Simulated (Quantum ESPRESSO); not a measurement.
# NiI2: parallel and opposed starts

Does NiI2 prefer parallel or opposed moments, or none?

Calculated with Quantum ESPRESSO 7.5; PBE with U = 6 eV on Ni d (ortho-atomic projectors); plane waves with GBRV 1.5 PBE potentials, no spin-orbit coupling.

### Step 1. The structure

Symmetry: R-3m, No. 166, trigonal system. The conventional cell has a = 3.928 Å, b = 3.928 Å, c = 19.808 Å, α = 90.00°, β = 90.00°, γ = 120.00°. Nearest to Ni lie 6 I at 2.69 Å. I has 3 Ni at 2.69 Å nearest. Farther neighbours and most contacts between anions are not listed.

As a file:

```cif
data_structure
_symmetry_space_group_name_H-M 'P 1'
_symmetry_Int_Tables_number 1
_cell_length_a 6.9814
_cell_length_b 6.9814
_cell_length_c 6.9814
_cell_angle_alpha 32.678
_cell_angle_beta 32.678
_cell_angle_gamma 32.678
_cell_volume 88.23
loop_
_atom_site_label
_atom_site_type_symbol
_atom_site_fract_x
_atom_site_fract_y
_atom_site_fract_z
_atom_site_occupancy
Ni1 Ni 0.00000 0.00000 0.00000 1
I2 I 0.26046 0.26046 0.26046 1
I3 I 0.73954 0.73954 0.73954 1
```

The cell comes from Materials Project 2023-11-01, a database of computed structures, and need not be the stable phase.

### Step 2. Run 1 (ferro +)

The signs are those of the starting moments on the seeded atoms, the atoms that are given a moment.

File pw.in:

```
&CONTROL
  calculation = 'scf'
  prefix = 'pwscf'
  outdir = './tmp'
  pseudo_dir = './pseudo'
  disk_io = 'nowf'
/
&SYSTEM
  ibrav = 0
  celldm(1) = 8
  nat = 3
  ntyp = 2
  ecutwfc = 40
  ecutrho = 280
  nbnd = 25
  occupations = 'smearing'
  smearing = 'fd'
  degauss = 0.00367493
  nspin = 2
  starting_magnetization(1) = 0.1111
  starting_magnetization(2) = 0
/
&ELECTRONS
  conv_thr = 6d-09
  electron_maxstep = 150
  mixing_beta = 0.3
/
ATOMIC_SPECIES
Ni     58.6934 ni_pbe_v1.4.uspp.F.UPF
I     126.9045 i_pbe_v1.uspp.F.UPF
CELL_PARAMETERS alat
   0.4639277635956    0.2678488360414    1.5596932520801
  -0.4639277635956    0.2678488360414    1.5596932520801
   0.0000000000000   -0.5356976720828    1.5596932520801
ATOMIC_POSITIONS crystal
Ni      0.0000000000    0.0000000000    0.0000000000
I       0.2604615500    0.2604615500    0.2604615500
I       0.7395384500    0.7395384500    0.7395384500
K_POINTS automatic
8 8 8 0 0 0
HUBBARD {ortho-atomic}
U Ni-3d 6.0000
```

Launch:

```console
$ OMP_NUM_THREADS=1 mpirun -n 4 pw.x -nk 4 -in pw.in > pw.out
```

The program printed:

```text
Program PWSCF v.7.5 starts

     Message from routine setup:
     using ibrav=0 with symmetry is DISCOURAGED, use correct ibrav instead

     K-points division:     npool     =       4
     Subspace diagonalization in iterative solution of the eigenvalue problem:

     G-vector sticks info
     --------------------
     sticks:   dense  smooth     PW     G-vecs:    dense   smooth      PW
     Sum        2089    1189    389                47053    20289    3773

     Using Slab Decomposition

     bravais-lattice index     =            0
     lattice parameter (alat)  =       8.0000  a.u.
     unit-cell volume          =     595.3886 (a.u.)^3
     number of atoms/cell      =            3
     number of atomic types    =            2
     number of electrons       =        32.00
     number of Kohn-Sham states=           25
     kinetic-energy cutoff     =      40.0000  Ry
     charge density cutoff     =     280.0000  Ry
     scf convergence threshold =      6.0E-09
     mixing beta               =       0.3000
     number of iterations used =            8  plain     mixing
     Exchange-correlation= SLA  PW   PBE  PBE
                           (   1   4   3   4   0   0   0)
     Hubbard projectors: ortho-atomic
     Hubbard parameters of DFT+U (Dudarev formulation) in eV:
     U(Ni-3d) =  6.0000

     Internal variables: lda_plus_u =T, lda_plus_u_kind = 0

     Internal variables: orbital_resolved =F, hub_pot_fix =F, apply_U = F

     celldm(1)=   8.000000  celldm(2)=   0.000000  celldm(3)=   0.000000
     celldm(4)=   0.000000  celldm(5)=   0.000000  celldm(6)=   0.000000

     crystal axes: (cart. coord. in units of alat)
               a(1) = (   0.463928   0.267849   1.559693 )
               a(2) = (  -0.463928   0.267849   1.559693 )
               a(3) = (   0.000000  -0.535698   1.559693 )

     reciprocal axes: (cart. coord. in units 2 pi/alat)
               b(1) = (  1.077754  0.622242  0.213717 )
               b(2) = ( -1.077754  0.622242  0.213717 )
               b(3) = (  0.000000 -1.244483  0.213717 )

     PseudoPot. # 1 for Ni read from file:
     ni_pbe_v1.4.uspp.F.UPF
     Pseudo is Ultrasoft + core correction, Zval = 18.0
     Generated by new atomic code, or converted to UPF format
     Using radial grid of  865 points,  6 beta functions with:
                l(1) =   0
                l(2) =   0
                l(3) =   1
                l(4) =   1
                l(5) =   2
                l(6) =   2
     Q(r) pseudized with 10 coefficients,  rinner =    0.980   0.980   0.980
                                                       0.980   0.980

     PseudoPot. # 2 for I  read from file:
     i_pbe_v1.uspp.F.UPF
     Pseudo is Ultrasoft + core correction, Zval =  7.0
     Generated by new atomic code, or converted to UPF format
     Using radial grid of  893 points,  6 beta functions with:
                l(1) =   0
                l(2) =   0
                l(3) =   1
                l(4) =   1
                l(5) =   2
                l(6) =   2
     Q(r) pseudized with  8 coefficients,  rinner =    1.500   1.500   1.500
                                                       1.500   1.500

     atomic species   valence    mass     pseudopotential
     Ni               18.00    58.69340     Ni( 1.00)
     I                 7.00   126.90450     I ( 1.00)

     Starting magnetic structure
     atomic species   magnetization
     Ni              0.111
     I               0.000

     12 Sym. Ops., with inversion, found

   Cartesian axes

     site n.     atom                  positions (alat units)
         1        Ni     tau(   1) = (   0.0000000   0.0000000   0.0000000  )
         2        I      tau(   2) = (   0.0000000  -0.0000000   1.2187204  )
         3        I      tau(   3) = (  -0.0000000   0.0000000   3.4603594  )

     number of k points=    65  Fermi-Dirac smearing, width (Ry)=  0.0037
                       cart. coord. in units 2pi/alat
        k(    1) = (   0.0000000   0.0000000   0.0000000), wk =   0.0019531
        k(    2) = (   0.0000000  -0.1555604   0.0267147), wk =   0.0117188
        k(    3) = (   0.0000000  -0.3111208   0.0534293), wk =   0.0117188
        k(    4) = (   0.0000000  -0.4666811   0.0801440), wk =   0.0117188
        k(    5) = (  -0.0000000   0.6222415  -0.1068586), wk =   0.0058594
        [... 60 further k-points ...]

     Dense  grid:    47053 G-vectors     FFT dimensions: (  72,  72,  72)

     Smooth grid:    20289 G-vectors     FFT dimensions: (  54,  54,  54)

     Check: negative core charge=   -0.000003
     Generating pointlists ...
     new r_m :   0.2619 (alat units)  2.0955 (a.u.) for type    1
     new r_m :   0.2619 (alat units)  2.0955 (a.u.) for type    2

     Initial potential from superposition of free atoms

     starting charge      29.9998, renormalised to      32.0000

     STARTING HUBBARD OCCUPATIONS:

     =================== HUBBARD OCCUPATIONS ===================
     ------------------------ ATOM    1 ------------------------
     Tr[ns(  1)] (up, down, total) =   5.00000  3.00000  8.00000
     Atomic magnetic moment for atom   1 =   2.00000
     [... lines left out ...]
     Number of occupied Hubbard levels =    8.0000

     Atomic wfc used for Hubbard projectors are orthogonalized

     Starting wfcs are   21 randomized atomic wfcs +    4 random wfcs

     Self-consistent Calculation

     iteration #  1     ecut=    40.00 Ry     beta= 0.30
     Davidson diagonalization with overlap
     ethr =  1.00E-02,  avg # of iterations =  6.2

     =================== HUBBARD OCCUPATIONS ===================
     ------------------------ ATOM    1 ------------------------
     Tr[ns(  1)] (up, down, total) =   3.14657  0.56045  3.70703
     Atomic magnetic moment for atom   1 =   2.58612
     [... lines left out ...]
     Number of occupied Hubbard levels =    3.7070

     total energy              =    -464.88101462 Ry
     estimated scf accuracy    <      26.99999135 Ry

     total magnetization       =     2.72 Bohr mag/cell
     absolute magnetization    =     2.90 Bohr mag/cell

     iteration #  2     ecut=    40.00 Ry     beta= 0.30
     Davidson diagonalization with overlap
     ethr =  1.00E-02,  avg # of iterations =  3.0

     total energy              =    -473.38299456 Ry
     estimated scf accuracy    <      18.62316967 Ry

     total magnetization       =     0.15 Bohr mag/cell
     absolute magnetization    =     0.18 Bohr mag/cell

     iteration #  3     ecut=    40.00 Ry     beta= 0.30
     Davidson diagonalization with overlap
     ethr =  1.00E-02,  avg # of iterations =  2.0

     total energy              =    -473.71608352 Ry
     estimated scf accuracy    <       4.03242629 Ry

     total magnetization       =     0.58 Bohr mag/cell
     absolute magnetization    =     0.58 Bohr mag/cell

     [... further iterations left out ...]

     iteration # 16     ecut=    40.00 Ry     beta= 0.30
     Davidson diagonalization with overlap
     ethr =  1.97E-09,  avg # of iterations =  2.0

     total energy              =    -474.47287743 Ry
     estimated scf accuracy    <       0.00000016 Ry

     total magnetization       =     2.00 Bohr mag/cell
     absolute magnetization    =     2.07 Bohr mag/cell

     iteration # 17     ecut=    40.00 Ry     beta= 0.30
     Davidson diagonalization with overlap
     ethr =  5.05E-10,  avg # of iterations =  1.9

     total energy              =    -474.47287780 Ry
     estimated scf accuracy    <       0.00000003 Ry

     total magnetization       =     2.00 Bohr mag/cell
     absolute magnetization    =     2.07 Bohr mag/cell

     iteration # 18     ecut=    40.00 Ry     beta= 0.30
     Davidson diagonalization with overlap
     ethr =  8.56E-11,  avg # of iterations =  2.6

     total energy              =    -474.47287804 Ry
     estimated scf accuracy    <       0.00000017 Ry

     total magnetization       =     2.00 Bohr mag/cell
     absolute magnetization    =     2.07 Bohr mag/cell

     iteration # 19     ecut=    40.00 Ry     beta= 0.30
     Davidson diagonalization with overlap
     ethr =  8.56E-11,  avg # of iterations =  2.0

     Magnetic moment per site  (integrated on atomic sphere of radius R)
     atom   1 (R=0.262)  charge= 16.8074  magn=  1.4799
     atom   2 (R=0.262)  charge=  4.0257  magn=  0.1568
     atom   3 (R=0.262)  charge=  4.0257  magn=  0.1568

     End of self-consistent calculation

     =================== HUBBARD OCCUPATIONS ===================
     ------------------------ ATOM    1 ------------------------
     Tr[ns(  1)] (up, down, total) =   4.96488  3.49500  8.45988
     Atomic magnetic moment for atom   1 =   1.46987
     [... lines left out ...]
     Number of occupied Hubbard levels =    8.4599

     Number of k-points >= 100: set verbosity='high' to print the bands.

     the Fermi energy is     6.4813 ev

!    total energy              =    -474.47287826 Ry
     estimated scf accuracy    <          1.2E-09 Ry
     smearing contrib. (-TS)   =      -0.00000001 Ry
     internal energy E=F+TS    =    -474.47287825 Ry

     The total energy is F=E-TS. E is the sum of the following terms:
     one-electron contribution =    -400.63627821 Ry
     hartree contribution      =     211.38191817 Ry
     xc contribution           =    -132.50029137 Ry
     ewald contribution        =    -152.82255112 Ry
     Hubbard energy            =       0.10432428 Ry

     total magnetization       =     2.00 Bohr mag/cell
     absolute magnetization    =     2.07 Bohr mag/cell

     convergence has been achieved in  19 iterations

=------------------------------------------------------------------------------=
   JOB DONE.
=------------------------------------------------------------------------------=
```

Elapsed: 51 s, on 4 MPI ranks of AMD EPYC 9R45, shared host; peak memory 0.86 GiB; 3.4 min of CPU time.

Spin moment in the atom's sphere by atom:

| atom | spin moment in the atom's sphere (μB) |
| --- | --- |
| Ni1 | 1.48 |
| I2 | 0.16 |
| I3 | 0.16 |

Read from the output:

* smearing term TS: 1.74e-7 eV
* magnetization: 2 μB
* absolute magnetization: 2.067 μB
* final state: ferromagnetic

Spin density in the ac plane of the conventional cell at fractional y = 0.000, with atoms of Ni and I within 0.2 Å of it.

Values in e/Å³, 24 rows by 14 columns, each cell a mean:
```
1.1 0.7 0.2 0.0 0.0 0.0 0.0 0.0 0.0 0.0 0.0 0.1 0.3 1.0
0.0 0.0 0.0 0.0 0.0 0.0 0.0 0.0 0.0 0.0 0.0 0.0 0.0 0.0
0.0 0.0 0.0 0.0 0.0 0.0 0.0 0.0 0.0 0.0 0.0 0.0 0.0 0.0
0.0 0.0 0.0 0.0 0.0 0.0 0.0 0.0 0.0 0.0 0.0 0.0 0.0 0.0
0.0 0.0 0.0 0.0 0.0 0.0 0.0 0.0 0.0 0.0 0.0 0.0 0.0 0.0
0.0 0.0 0.0 0.0 0.0 0.0 0.0 0.0 0.0 0.0 0.0 0.0 0.0 0.0
0.1 0.0 0.0 0.0 0.0 0.0 0.0 0.0 0.0 0.0 0.0 0.0 0.0 0.0
0.0 0.0 0.0 0.0 0.0 0.0 0.0 0.0 0.0 0.0 0.0 0.0 0.0 0.0
0.0 0.0 0.0 0.0 0.0 0.0 0.0 0.0 0.0 0.0 0.0 0.0 0.0 0.0
0.0 0.0 0.0 0.0 0.0 0.0 0.0 0.0 0.0 0.0 0.0 0.0 0.0 0.0
0.0 0.0 0.0 0.0 0.0 0.0 0.0 0.0 0.0 0.0 0.0 0.0 0.0 0.0
0.0 0.0 0.0 0.0 0.0 0.0 0.0 0.0 0.0 0.0 0.0 0.0 0.0 0.0
0.0 0.0 0.0 0.0 0.0 0.0 0.0 0.0 0.0 0.0 0.0 0.0 0.0 0.0
0.0 0.0 0.0 0.0 0.0 0.0 0.0 0.0 0.0 0.0 0.0 0.0 0.0 0.0
0.0 0.0 0.0 0.0 0.0 0.0 0.0 0.0 0.0 0.0 0.0 0.0 0.0 0.0
0.0 0.0 0.0 0.0 0.0 0.0 0.0 0.0 0.0 0.0 0.0 0.0 0.0 0.0
0.0 0.0 0.0 0.0 0.0 0.0 0.0 0.0 0.0 0.0 0.0 0.0 0.0 0.0
0.1 0.0 0.0 0.0 0.0 0.0 0.0 0.0 0.0 0.0 0.0 0.0 0.0 0.0
0.0 0.0 0.0 0.0 0.0 0.0 0.0 0.0 0.0 0.0 0.0 0.0 0.0 0.0
0.0 0.0 0.0 0.0 0.0 0.0 0.0 0.0 0.0 0.0 0.0 0.0 0.0 0.0
0.0 0.0 0.0 0.0 0.0 0.0 0.0 0.0 0.0 0.0 0.0 0.0 0.0 0.0
0.0 0.0 0.0 0.0 0.0 0.0 0.0 0.0 0.0 0.0 0.0 0.0 0.0 0.0
0.0 0.0 0.0 0.0 0.0 0.0 0.0 0.0 0.0 0.0 0.0 0.0 0.0 0.0
2.1 1.1 0.2 0.0 0.0 0.0 0.0 0.0 0.0 0.0 0.0 0.1 0.4 1.7
```
Columns run along a (3.9 Å), rows up along c (19.8 Å), edges of the conventional cell, whose origin can differ from the input's. Atoms in or near the plane, at fractional coordinates: Ni at (0.00, 0.00), I at (0.00, 0.26), I at (0.00, 0.74).

Valence density in the ac plane of the conventional cell at fractional y = 0.000, with atoms of Ni and I within 0.2 Å of it. It is the smooth field of the valence electrons, not physical close to the nuclei.

Ten steps, logarithmic in the rise over the least value, from '_' (0 e/Å³) to '@' (22 e/Å³), each cell a mean:
```
@@##==::..............::++%%
............::::::..........
__________..........________
____________________________
......________________......
--::::::..________..::::::::
==::::::::..____....::::::--
::::::..................::::
________..............______
________....::::::....______
__________..........________
____________________________
____________________________
________............________
________....::::::....______
________..............______
::::::::..............::::::
==::::::::..______..::::::--
::::::::..__________..::::::
....______________________..
____________________________
________............________
............::::............
@@%%++::..............--**@@
```
Columns run along a (3.9 Å), rows up along c (19.8 Å), edges of the conventional cell, whose origin can differ from the input's. Atoms in or near the plane, at fractional coordinates: Ni at (0.00, 0.00), I at (0.00, 0.26), I at (0.00, 0.74).

[end of part 1 of 2]

[Logs and program files are shortened in this print: banners, set-up blocks, solver, clock and traceback lines can be left out without a mark of their own.]

[Logs are printed without paths, hosts, clocks, repeated set-up lines and the standing remarks that a program may print on its own settings, such as how far it seeks lower states.]

[Hosts, paths, dates, database ids (printed as entryN), source tags and the programs' standing remarks are cut or masked in the printed files.]

[Where a cell is said to come from a database of computed structures, the database is the Materials Project.]
